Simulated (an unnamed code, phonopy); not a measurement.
# SiC (Moissanite 3C): free energy at 300 K against volume, fitted and tested on a withheld row

System: SiC (Moissanite 3C), 1 Si and 1 C in the cell, space group F-43m. From the study “How SiC (Moissanite 3C, F-43m) expands on warming”.

Method: DFT RPBE, scalar-relativistic, plane waves, PAW (unnamed code).

Results; the value marked ? is withheld:

| volume (Å³/atom) | free energy at 300 K (meV/atom) |
| --- | --- |
| 10.663 | 1.90 |
| 10.773 | ? |
| 10.823 | 1.60 |
| 10.885 | 2.27 |
| 10.998 | 4.56 |

**Question.** Fit the rows given and predict the free energy at 300 K at volume = 10.773 Å³/atom.

**Law.** Energy against volume follows the Birch–Murnaghan form, which is a polynomial in the Eulerian strain: second order (which fixes B′ at 4), a parabola in t = (V/10.823)^(−2/3) − 1. In symbols, E = c0 + c1 t + c2 t², with free energy at 300 K in meV/atom.

**Fit.** Least squares on 4 rows gives c0 = 1.6004, c1 = -119.205 and c2 = 14954.3.

| volume (Å³/atom) | t | computed | fit | computed − fit |
| --- | --- | --- | --- | --- |
| 10.663 | 0.0099786 | 1.90 | 1.900 | 0.000 |
| 10.823 | 0 | 1.60 | 1.600 | 0.000 |
| 10.885 | -0.0038009 | 2.27 | 2.270 | 0.000 |
| 10.998 | -0.010636 | 4.56 | 4.560 | 0.000 |

The slope vanishes at t = 0.003986, so the minimum lies at V = 10.823 × (1 + t)^(−3/2) = 10.76 Å³/atom. There B = V d²E/dV² = (4/9)(1 + t)² (d²E/dt²) / V = 200 GPa.

**Prediction.** At volume = 10.773 Å³/atom, t = 0.0030918, so the law predicts 1.375 meV/atom. The computed value is 1.37 meV/atom, within one unit of its last digit of the prediction. The row lies between fitted rows, so this is an interpolation.

Wall times in the study that this comes from, which may hold more runs than are used here (unnamed code, RPBE, SiC, 2 atoms), all on 4 threads of Arm Neoverse V2, shared host:

| run | k-mesh | cutoff | q-mesh | wall time |
| --- | --- | --- | --- | --- |
| SCF | 8×8×8 | 420 eV | – | 0.3 s |
| cell relaxation | 10×10×10 | 420 eV | – | 2.3 s |
| cell relaxation | 12×12×12 | 420 eV | – | 1 s |
| DFPT phonons and thermal expansion | 12×12×12 | 487.2 eV | 4×4×4 | 5.3 min |

[Hosts, paths, dates, database ids (printed as entryN), source tags and the programs' standing remarks are cut or masked in the printed files.]

[A step with changed settings may run another functional than the one named; its input shows which.]
